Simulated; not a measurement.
Wanted: a high index at 1550 nm with the onset over 1.2 eV, as computed with an electronic-structure code, PBE, independent particles, without spin-orbit coupling.

Q: Which candidate fits best?
A. PH4Cl (P-43m)
B. BaZrO3 (Pm-3m)
C. Li2HfF6 (P-31m)
D. Cs2TiF6 (P-3m1)
E. CaF2 (Fm-3m)

A: B. BaZrO3: onset 3.49 eV, n(1550 nm) = 2.24, ε∞ 4.99; PH4Cl: onset 4.82 eV, n(1550 nm) = 1.91, ε∞ 3.62; CaF2: onset 7.56 eV, n(1550 nm) = 1.54, ε∞ 2.37; Li2HfF6: onset 7.72 eV, n(1550 nm) = 1.57, ε∞ 2.47/2.50; Cs2TiF6: onset 5.20 eV, n(1550 nm) = 1.67, ε∞ 2.77/2.69. Onset means α over 10⁴ cm⁻¹ along the first axis, or the direct gap if that lies higher, at a semilocal gap, which is as a rule too small; an indirect gap lets a real crystal absorb weakly lower down.

Cells made by substitution are models, which may or may not match a known phase.

Wall times in the study that this comes from, which may hold more runs than are used here (PBE, cutoff 420 eV), on shared hosts:

| run | formula | atoms | k-mesh | dense mesh | hardware | wall time |
| --- | --- | --- | --- | --- | --- | --- |
| cell relaxation | PH4Cl | 6 | 5×5×5 | – | 2 threads of AMD EPYC 9R45 (Zen 5) | 2.2 s |
| SCF and bands | PH4Cl | 6 | 5×5×5 | – | 2 threads of AMD EPYC 9R45 (Zen 5) | 1.1 s |
| SCF and optical response | PH4Cl | 6 | 5×5×5 | 6×6×6 | 2 threads of AMD EPYC 9R45 (Zen 5) | 6 s |
| SCF and bands | BaZrO3 | 5 | 5×5×5 | – | 2 threads of Arm Neoverse V1 | 2.9 s |
| SCF and optical response | BaZrO3 | 5 | 5×5×5 | 6×6×6 | 2 threads of Arm Neoverse V1 | 49 s |
| SCF and bands | CaF2 | 3 | 8×8×8 | – | 4 threads of Arm Neoverse V1 | 0.84 s |
| SCF and optical response | CaF2 | 3 | 8×8×8 | 8×8×8 | 4 threads of Arm Neoverse V1 | 4.4 s |
| SCF and bands | Li2HfF6 | 9 | 5×5×5 | – | 4 threads of AMD EPYC 7R13 (Zen 3) | 2.3 s |
| SCF and optical response | Li2HfF6 | 9 | 5×5×5 | 6×6×5 | 4 threads of AMD EPYC 7R13 (Zen 3) | 36 s |
| SCF and bands | Cs2TiF6 | 9 | 4×4×5 | – | 4 threads of Intel Xeon 6975P-C (Granite Rapids) | 2.6 s |
| SCF and optical response | Cs2TiF6 | 9 | 4×4×5 | 6×6×4 | 4 threads of Intel Xeon 6975P-C (Granite Rapids) | 38 s |
